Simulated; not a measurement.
# Charge state −1 of H_F in LiF (Fm-3m), part 2 of 3

Wanted: the geometry of H_F at charge −1 in LiF (Fm-3m), and the states that it brings. We take a cell of 54 host atoms with 1 F taken out and 1 H put in.

Plane-wave PAW DFT, PBEsol and HSE06; relaxation and single points of a defect supercell at fixed charge in a uniform background.

So far: Starting point; Relaxation, PBEsol.

## (3) Relaxing the atoms, HSE06

Level of this step: plane-wave PAW DFT, HSE06; relaxation of all atoms of a supercell at fixed charge in a uniform background; PAW set soft_1.

A change of functional changes the forces, most of all where a carrier localises, so the structure is relaxed again under HSE06.

The sampling is now the zone centre alone.

Contents of qm1_M1.hrelax/input.yaml:

```yaml
crystal:
  checkpoint: "../qm1_M1.relax.run"
  host: checkpoint
total_charge: -1
basis:
  ecutwfc: 420
  xc_grid: 2
hamiltonian:
  xc: hse06
  pseudopotentials: { kind: paw, paw: { folder: soft_1 } }
kpoints:
  mp_grid: { grid: [1, 1, 1] }
magnetization:
  spin_polarized: true
  initial_magnetization: 1
  spin_locking: { lock_magnetization: hard }
scf:
  occupations: { method: fixed }
  max_iter: 80
output:
  forces: true
  charged_corrections:
    epsilon: 2.09
    static_epsilon: 9.46
    defect_position: [0.5, 0.5, 0.5]
relax:
  f_tol: 0.03
  max_steps: 40
  escape_saddle: false
checkpoint:
  read: "../qm1_M1.relax.run"
  write: "../qm1_M1.hrelax.run"
  compress: false
  write_wavefunctions: true
  write_every: 100000
```

The run is started by

```bash
$ dft run input.yaml --threads 4 --pin off --max-ram 14131MiB --backend cpu --events-out ev --progress --plain --runs-dir out
```

Numbers of over 12 decimals in the logs are rounded to 6 here.

What it wrote:

```text
[...]
Warning: checkpoint.read: hamiltonian.xc differs: saved pbesol, current hse06; the SCF iterates under this deck's functional from the saved state
crystal.checkpoint: the structure is that of <dir>, a `relax` run, at its step 4: its result, under pbesol at a charge of -1 e; 54 atoms read, 0 with a starting moment; this deck's functional is hse06; crystal.structure_sha256 for this input is
exact exchange: scf.exx.singularity resolves to wigner_seitz, which cuts the screened interaction at the faces of the exchange supercell's Wigner-Seitz cell, so that each pair interacts once, at the shortest of its separations (the periodic images that this [...]
[...]
davidson cushion auto → on  (no smearing: the cushion is to keep the highest requested band from converging to the state above it; pin scf.eigensolver.cushion to override)
Crystal: 54 atoms, lattice volume = 434.138 Å³
Basis set: ecut = 420 eV, 8441 PW (Γ), exchange–correlation on 120×120×120 points (8 copies of the dense FFT grid, shifted against one another)
Bands: 187, of which v1, the nominal top of the filled ones, is band 133 counted from 1 (132 counted from 0)
Symmetry: 1 space group operations
[...]
k-points: 1
[...]
Starting moments: Σ|m| = 1 μB on 54 of 54 sites; this step starts from the density that it was given
[...]
iter 1 solved again at ethr=2.21e-4 eV; its pass at ethr=1.00e-1 eV (dr2=5.86e-1 eV) is discarded
[...]
SCF iter   8: F=-26630.995222 eV  HF=-26630.995222 eV  |F-HF|=5.06e-9  |Δ(HF+E_count)|=   3.63e-7  Δρ=2.06e-6 (↑1.47e-6 ↓2.06e-6)  dr2=5.78e-9  dr2_m=1.14e-8  M=1.000 μB ∫|m|=1.025 μB  ethr=2.92e-11  ⟨swp⟩=5.0  Hψ=1273  notcnv=0
SCF 1 converged in 8 iterations: F = -26630.995222 eV  dr2 = 5.78e-9
[...]
Exchange kernel: α = 0.2500, screened, ω = 0.2079 Å⁻¹, Wigner–Seitz truncation, v(0) = 756.1773 eV·Å³, q-mesh 1×1×1, nearest image of the exchange supercell L = 8.50 Å, pair-density grid 36×36×36, without the augmentation charges, whose exchange is taken in [...]
Frozen-core exchange: fock
[...]
SCF iter   7: F=-26629.523698 eV  HF=-26629.523698 eV  |F-HF|=1.29e-7  |Δ(HF+E_count)|=   8.97e-6  Δρ=5.96e-6 (↑5.96e-6 ↓4.49e-6)  dr2=3.90e-7  dr2_m=3.78e-9  M=1.000 μB ∫|m|=1.028 μB  ethr=1.78e-8  ⟨swp⟩=4.5  Hψ=1052  notcnv=0
SCF 2 stopped early in 7 iterations: F = -26629.523698 eV  dr2 = 3.90e-7
  Residual-converged pass: ⟨swp⟩=3.0  Hψ=821  notcnv=0  max |occ|·‖R‖ = 6.3e-6 eV (tolerance 6.7e-6 eV)  dr2=3.73e-7  dr2_m=3.71e-9  dr2_onsite=2.27e-8  max |Δocc| = 0.0e0
hybrid outer 1: dexx = +6.106e-2 eV, tail = 1.10e-4 eV
SCF iter   1: F=—  HF=-26629.525357 eV  |F-HF|=—  |Δ(HF+E_count)|=         —  Δρ=1.96e-5 (↑1.96e-5 ↓1.92e-5)  dr2=2.68e-6  dr2_m=1.20e-9  M=1.000 μB ∫|m|=1.028 μB  β_m=0.30  ethr=2.08e-7  ⟨swp⟩=3.0  Hψ=984  notcnv=0
[...]
SCF iter   4: F=-26629.525357 eV  HF=-26629.525357 eV  |F-HF|=2.49e-8  |Δ(HF+E_count)|=   6.48e-8  Δρ=2.34e-6 (↑2.34e-6 ↓2.22e-6)  dr2=4.28e-8  dr2_m=3.59e-11  M=1.000 μB ∫|m|=1.028 μB  ethr=9.30e-11  ⟨swp⟩=4.0  Hψ=1114  notcnv=0
SCF 3 converged in 4 iterations: F = -26629.525357 eV  dr2 = 4.28e-8
[...]
hybrid outer 2: dexx = +9.372e-7 eV, tail = 1.16e-7 eV, Δε = 7.47e-4 eV (about 2.62e-5 eV left of the loop's levels), ΔF = 1.37e-3 eV/Å (tail 2.16e-4)
WARN: the filled states extend beyond the cell (their overlap across the Brillouin zone is 0.091, against 0 in a metal and nearly 1 for localised states). With one k-point a hybrid's gap, moments and forces can then be wrong. [...]
this state was not tested for a lower state beside it, because the functional holds exact exchange (a hybrid, or Hartree-Fock), whose exchange loop this test does not read (fock_operator); [...]
relax step   1: F+E_penalty+E_count = -26629.52535739 eV  Δ(F+E_penalty+E_count) = +0.000e0 eV  max|allowed force component| = 6.392e-2 eV/Å  Δτ_max = 0.0000 Å  (19 SCF iters, accepted)
[...]
relax step   2: F+E_penalty+E_count = -26629.52950285 eV  Δ(F+E_penalty+E_count) = -4.145e-3 eV  max|allowed force component| = 4.228e-2 eV/Å  Δτ_max = 0.0041 Å  (9 SCF iters, accepted)
[...]
relax step   3: F+E_penalty+E_count = -26629.53211482 eV  Δ(F+E_penalty+E_count) = -2.612e-3 eV  max|allowed force component| = 4.010e-3 eV/Å  Δτ_max = 0.0066 Å  (9 SCF iters, accepted)
hybrid SCF converged: 2 outer / 9 inner (+0 warm-up), last move |dexx| = 1.59e-6 eV, tail = 4.41e-8 eV
Magnetization: 1.0000 μB (133.0000 up, 132.0000 down)
Absolute magnetization: 1.0327 μB (∫|ρ↑−ρ↓|, with the PAW one-centre terms)
[...]
Per-site moments (μB) at R_I (Å): [(0.00994322, 0.830297), (0.00382043, 0.825512), (0.00690414, 0.825565), [... 51 left out ...]
Free energy (F): -26629.532115 eV
[...]
Internal energy: -26629.532115 eV  (E = F + TS)
E sigma→0 (E₀):  -26629.532115 eV
Fermi energy:    10.373367 (↑ 10.373367, ↓ 1.800503) eV
[...]
--- Forces (eV/Å), atoms counted from 1 ---
  atom   1  Li    -0.00008242     0.00014483    -0.00003035
  atom   2  F     -0.00006850    -0.00046022     0.00039367
  [... 7 atoms left out ...]
  atom  10  F     -0.00027145    -0.00087376    -0.00074735
  [... 11 atoms left out ...]
  atom  22  F     -0.00092665     0.00006158    -0.00111144
  [... 3 atoms left out ...]
  atom  26  F     -0.00078097    -0.00104821    -0.00006669
  [... 1 atom left out ...]
  atom  28  H      0.00079840    -0.00021245    -0.00013110
  atom  29  Li    -0.00020565     0.00006610    -0.00125390
  [... 3 atoms left out ...]
  atom  33  Li    -0.00012982    -0.00137036    -0.00023639
  [... 1 atom left out ...]
  atom  35  Li     0.00162862     0.00007839     0.00008556
  [... 9 atoms left out ...]
  atom  45  Li    -0.00119362     0.00012477    -0.00016227
  [... 1 atom left out ...]
  atom  47  Li    -0.00026108     0.00128044     0.00004303
  [... 3 atoms left out ...]
  atom  51  Li    -0.00006701     0.00029149     0.00118743
  [... 3 atoms left out ...]
  max |Σ_I F_I| component: 7.28e-5 eV/Å
--- Charged-cell corrections in eV (Makov–Payne, q = -1.000 e, ε = 9.460) ---
[...]
E_corr1          = +0.290309  (monopole, q²α_M/2εL)
[...]
--- Band table (eV) ---
[...]
guard bands above this table: 17 of the run's 187 bands. The solve was not asked for them (output.publish_guard_bands: true or output.eigenvalues: true publishes all)
--- Relaxed structure (3 steps of the walk, 3 accepted, 0 SCFs on fresh bases) ---
  F+E_penalty+E_count = -26629.53211482 eV   max|allowed force component| = 4.010e-3 eV/Å
  atoms:
    - { symbol: Li, position: [0.000112, 0.000182, 0.000398] }
    - { symbol: F, position: [0.167013, 0.167058, 0.167306] }
    [... 7 atoms left out ...]
    - { symbol: F, position: [0.168160, 0.500191, 0.500415] }
    [... 11 atoms left out ...]
    - { symbol: F, position: [0.500124, 0.168234, 0.500399] }
    [... 3 atoms left out ...]
    - { symbol: F, position: [0.500134, 0.500185, 0.168438] }
    [... 1 atom left out ...]
    - { symbol: H, position: [0.500145, 0.500163, 0.500377] }
    - { symbol: Li, position: [0.332961, 0.333031, 0.667570] }
    [... 3 atoms left out ...]
    - { symbol: Li, position: [0.332971, 0.667357, 0.333228] }
    [... 1 atom left out ...]
    - { symbol: Li, position: [0.332953, 0.667324, 0.667543] }
    [... 9 atoms left out ...]
    - { symbol: Li, position: [0.667295, 0.333037, 0.333227] }
    [... 1 atom left out ...]
    - { symbol: Li, position: [0.667270, 0.333008, 0.667561] }
    [... 3 atoms left out ...]
    - { symbol: Li, position: [0.667274, 0.667343, 0.333211] }
    [... 3 atoms left out ...]
```

Wall time 2.5 min (4 threads of Arm Neoverse V1, shared host); peak memory 1.2 GiB; 9.4 min of CPU time.

The steps of the relaxation:

| step | energy less that of the first step (eV) | largest force component (eV/Å) |
| --- | --- | --- |
| 1 | 0.0000 | 0.0639 |
| 2 | -0.0041 | 0.0423 |
| 3 | -0.0068 | 0.0040 |

The largest force component ends at 0.0040 eV/Å, within the tolerance of 0.03 eV/Å. The energy fell by 0.01 eV.

Neighbours of H28 at the end:

| atom | distance (Å) |
| --- | --- |
| Li45 | 2.009 |
| Li47 | 2.009 |
| Li51 | 2.009 |
| Li29 | 2.009 |
| Li33 | 2.009 |
| Li35 | 2.009 |
| F40 | 2.821 |
| F44 | 2.821 |
| F22 | 2.821 |
| F26 | 2.821 |
| F46 | 2.821 |
| F24 | 2.821 |
| F32 | 2.821 |
| F10 | 2.821 |
| F34 | 2.821 |
| F30 | 2.821 |

## (4) Single point

This run also reports how far each state near the gap is spread, and the spin density at the nuclei.

Contents of qm1_M1.hyb/input.yaml:

```yaml
crystal:
  checkpoint: "../qm1_M1.hrelax.run"
  host: checkpoint
total_charge: -1
basis:
  ecutwfc: 420
  xc_grid: 2
hamiltonian:
  xc: hse06
  pseudopotentials: { kind: paw, paw: { folder: soft_1 } }
kpoints:
  mp_grid: { grid: [1, 1, 1] }
magnetization:
  spin_polarized: true
  initial_magnetization: 1
  spin_locking: { lock_magnetization: hard }
scf:
  occupations: { method: fixed }
  max_iter: 80
output:
  forces: true
  charged_corrections:
    epsilon: 2.09
    static_epsilon: 9.46
    defect_position: [0.5, 0.5, 0.5]
  eigenvalues: true
  eigenstates: { localisation: true }
  populations: true
  efg: {}
  write_density: true
  write_potential: true
  volumetric_format: npy
checkpoint:
  read: "../qm1_M1.hrelax.run"
  write: "../qm1_M1.hyb.run"
  compress: false
  write_wavefunctions: false
  write_every: 100000
```

What it wrote:

```text
[...]
Crystal: 54 atoms, lattice volume = 434.138 Å³
Basis set: ecut = 420 eV, 8441 PW (Γ), exchange–correlation on 120×120×120 points (8 copies of the dense FFT grid, shifted against one another)
Bands: 187, of which v1, the nominal top of the filled ones, is band 133 counted from 1 (132 counted from 0)
Symmetry: 1 space group operations
[...]
k-points: 1
[...]
Stability of the state it starts from, as read at its close in the collinear treatment: not read, because the functional holds exact exchange (a hybrid, or Hartree-Fock), whose exchange loop this test does not read (fock_operator); its run was given moments
[...]
Frozen-core exchange: fock
[...]
E_corr1          = +1.314032  (monopole, q²α_M/2εL)
  F Makov-Payne    = n/a  (the rows are of the electrons' constant alone; dft place-levels tells what screens the charge)
[...]
--- Band table (eV) ---
[...]
--- Löwdin populations: 54 sites ---
  site symbol       q [e]    m [muB]
     0     Li      2.2644     0.0555
     1      F      7.7514     0.0095
  [... 7 atoms left out ...]
     9      F      7.7505     0.0071
  [... 11 atoms left out ...]
    21      F      7.7505     0.0071
  [... 3 atoms left out ...]
    25      F      7.7505     0.0071
  [... 1 atom left out ...]
    27      H      1.6067     0.0203
    28     Li      2.2450     0.0105
  [... 3 atoms left out ...]
    32     Li      2.2450     0.0105
  [... 1 atom left out ...]
    34     Li      2.2450     0.0105
  [... 9 atoms left out ...]
    44     Li      2.2450     0.0105
  [... 1 atom left out ...]
    46     Li      2.2450     0.0105
  [... 3 atoms left out ...]
    50     Li      2.2450     0.0105
  [... 3 atoms left out ...]
  spilling = 0.005078 (of n_electrons = 265.000000)
[key lines of the parts left out:]
Magnetization: 1.0000 μB (133.0000 up, 132.0000 down)
Free energy (F): -26629.532115 eV
Fermi energy:    10.373359 (↑ 10.373359, ↓ 1.800546) eV
```

Run time: 56 s. Hardware: 4 threads; peak memory 1.1 GiB.

Reading the cycles: dr2 is the Hartree energy of the density residual (eV), the measure of convergence; HF is the Harris–Foulkes estimate of the energy, which meets the free energy F at convergence.

States next to the filling edge at the first k-point, on the run's own zero (eigenstates.tsv). The participation number counts the atoms that a state is spread over, of 54; bands count from 0.

| spin | band | energy (eV) | occupation | participation | largest share on | share |
| --- | --- | --- | --- | --- | --- | --- |
| down | 126 | -0.958 | 1.00 | 13.9 | F8 | 0.13 |
| down | 127 | -0.958 | 1.00 | 13.6 | F4 | 0.14 |
| down | 128 | -0.794 | 1.00 | 22.9 | F6 | 0.06 |
| down | 129 | -0.794 | 1.00 | 23.0 | F14 | 0.06 |
| down | 130 | -0.794 | 1.00 | 22.9 | F6 | 0.06 |
| down | 131 | 1.800 | 1.00 | 2.1 | H28 | 0.68 |
| down | 132 | 10.922 | 0.00 | 51.2 | Li1 | 0.03 |
| down | 133 | 11.977 | 0.00 | 26.9 | H28 | 0.11 |
| down | 134 | 11.978 | 0.00 | 26.8 | H28 | 0.11 |
| down | 135 | 11.978 | 0.00 | 26.7 | H28 | 0.11 |
| down | 136 | 12.350 | 0.00 | 39.8 | F16 | 0.04 |
| up | 127 | -0.967 | 1.00 | 13.6 | F4 | 0.14 |
| up | 128 | -0.802 | 1.00 | 23.0 | F6 | 0.06 |
| up | 129 | -0.802 | 1.00 | 23.1 | F14 | 0.06 |
| up | 130 | -0.802 | 1.00 | 23.0 | F6 | 0.06 |
| up | 131 | 1.773 | 1.00 | 2.1 | H28 | 0.68 |
| up | 132 | 10.373 | 1.00 | 50.5 | Li1 | 0.03 |
| up | 133 | 11.861 | 0.00 | 32.0 | H28 | 0.09 |
| up | 134 | 11.862 | 0.00 | 31.8 | H28 | 0.09 |
| up | 135 | 11.862 | 0.00 | 31.6 | H28 | 0.09 |
| up | 136 | 12.166 | 0.00 | 34.1 | F8 | 0.04 |
| up | 137 | 12.195 | 0.00 | 37.7 | F16 | 0.05 |

Under HSE06 at the zone centre alone, the highest filled state is spin up, spread over 51 of 54 atoms, and the lowest empty one, 0.55 eV above it, is spin down, spread over 51 of 54 atoms.

Löwdin populations of the atoms near the centre, and their excess over far atoms of the same element, which can also hold differences between inequivalent host sites (the log counts sites from 0):

| atom | distance from the centre (Å) | electrons | excess |
| --- | --- | --- | --- |
| H28 | 0.00 | 1.607 | - |
| Li45 | 2.01 | 2.245 | 0.000 |
| Li33 | 2.01 | 2.245 | 0.000 |
| Li29 | 2.01 | 2.245 | 0.000 |
| Li51 | 2.01 | 2.245 | 0.000 |
| Li47 | 2.01 | 2.245 | 0.000 |
| Li35 | 2.01 | 2.245 | 0.000 |
| F26 | 2.82 | 7.751 | -0.001 |

The largest moments in the atoms' spheres: Li1 0.01, Li11 0.01, Li23 0.01, Li39 0.01, Li5 0.01, Li31 0.01 μB.

Isotropic hyperfine couplings from the contact spin densities (Fermi contact term with core polarisation, no dipolar part), the largest:

| atom | isotope | distance from the centre (Å) | contact spin density (e/Å³) | A (MHz) |
| --- | --- | --- | --- | --- |
| F6 | 19F | 4.00 | 1.42 | 883.7 |
| F18 | 19F | 4.00 | 1.42 | 883.6 |
| F42 | 19F | 4.00 | 1.42 | 883.6 |
| F14 | 19F | 3.99 | 1.42 | 883.4 |
| F38 | 19F | 3.99 | 1.42 | 883.4 |
| F50 | 19F | 4.00 | 1.42 | 883.1 |
| F4 | 19F | 4.90 | 1.08 | 671.8 |
| F52 | 19F | 4.90 | 1.08 | 671.8 |
| F36 | 19F | 4.90 | 1.08 | 671.8 |
| F48 | 19F | 4.90 | 1.08 | 671.7 |

Spin density in the ac plane at fractional y = 0.500, through the centre, with atoms of F and H within 0.45 Å of it.

Values in units of 1e-2 e/Å³, 13 rows by 16 columns, each cell a mean:
```
0.1 0.0 0.1 0.2 0.4 0.3 0.1 0.1 0.1 0.2 0.3 0.2 0.1 0.1 0.2 0.3
0.2 0.2 1.2 0.1 0.2 0.2 0.0 0.6 0.9 0.1 0.3 0.1 0.2 0.8 0.1 0.2
0.3 0.1 0.3 0.0 0.0 0.1 0.1 0.0 0.3 0.0 0.2 0.3 0.1 0.8 0.3 0.1
0.3 0.3 0.2 0.0 0.0 0.0 0.0 0.0 0.0 0.0 0.2 0.3 0.3 0.1 0.1 0.2
0.2 0.2 0.2 0.1 0.0 0.0 0.0 0.0 0.0 0.0 0.1 0.2 0.2 0.2 0.3 0.3
0.1 0.1 0.2 0.0 0.0 0.0 0.1 0.3 0.2 0.0 0.0 0.0 0.0 0.3 0.1 0.2
0.1 0.1 1.3 0.1 0.0 0.0 0.0 0.5 0.9 0.2 0.0 0.0 0.0 0.9 0.6 0.1
0.2 0.2 0.1 0.0 0.0 0.1 0.0 0.0 0.2 0.1 0.0 0.0 0.1 0.0 0.1 0.1
0.3 0.2 0.2 0.3 0.3 0.2 0.1 0.0 0.0 0.0 0.0 0.0 0.1 0.2 0.3 0.3
0.2 0.0 0.1 0.2 0.3 0.3 0.1 0.0 0.0 0.0 0.1 0.0 0.0 0.0 0.2 0.4
0.2 0.1 1.1 0.6 0.1 0.3 0.1 0.5 0.5 0.0 0.2 0.1 0.0 0.7 0.3 0.2
0.3 0.2 0.2 0.3 0.0 0.2 0.2 0.2 0.7 0.0 0.2 0.3 0.1 0.5 0.4 0.1
0.2 0.2 0.2 0.2 0.2 0.3 0.3 0.2 0.1 0.1 0.2 0.3 0.3 0.2 0.1 0.1
```
Columns run along a (8.5 Å), rows up along c (8.5 Å). Atoms in or near the plane, at fractional coordinates: F at (0.17, 0.17), F at (0.17, 0.50), F at (0.17, 0.83), F at (0.50, 0.17), H at (0.50, 0.50), F at (0.50, 0.83), F at (0.83, 0.17), F at (0.83, 0.50), F at (0.83, 0.83).

Valence density in the ac plane at fractional y = 0.500, through the centre, with atoms of F and H within 0.45 Å of it. It is the smooth field of the valence electrons, not physical close to the nuclei.

Ten even steps from '0' (0 e/Å³) to '9' (12 e/Å³), each cell a mean:
```
000000000000000000000000
000100000001000000010000
002431000024310000253100
002793000027930000179300
000385100004751000037510
000012000000120000001200
000000000000000000000000
000000000000000000000000
000000000000000000000000
000100000000000000010000
002441000000000000253100
001793000000100000179300
000374100000000000047410
000022000000000000002200
000000000000000000000000
000000000000000000000000
000000000000000000000000
000100000001000000010000
002430000024310000253100
002793000027940000189300
000374100003741000037410
000022000000120000002200
000000000000000000000000
000000000000000000000000
```
Columns run along a (8.5 Å), rows up along c (8.5 Å). Atoms in or near the plane, at fractional coordinates: F at (0.17, 0.17), F at (0.17, 0.50), F at (0.17, 0.83), F at (0.50, 0.17), H at (0.50, 0.50), F at (0.50, 0.83), F at (0.83, 0.17), F at (0.83, 0.50), F at (0.83, 0.83).

(Part 2 of 3 ends here.)

[Logs are printed without paths, hosts, clocks, repeated set-up lines and the standing remarks that a program may print on its own settings, such as how far it seeks lower states.]

[Hosts, paths, dates, database ids (printed as entryN), source tags and the programs' standing remarks are cut or masked in the printed files.]

[A defect's name tells the site on which it was built; relaxed atoms can leave that site.]

[For some hosts the program warned that the k-mesh of the response run may be too coarse for force constants and the static dielectric constant; such warnings are not shown here.]
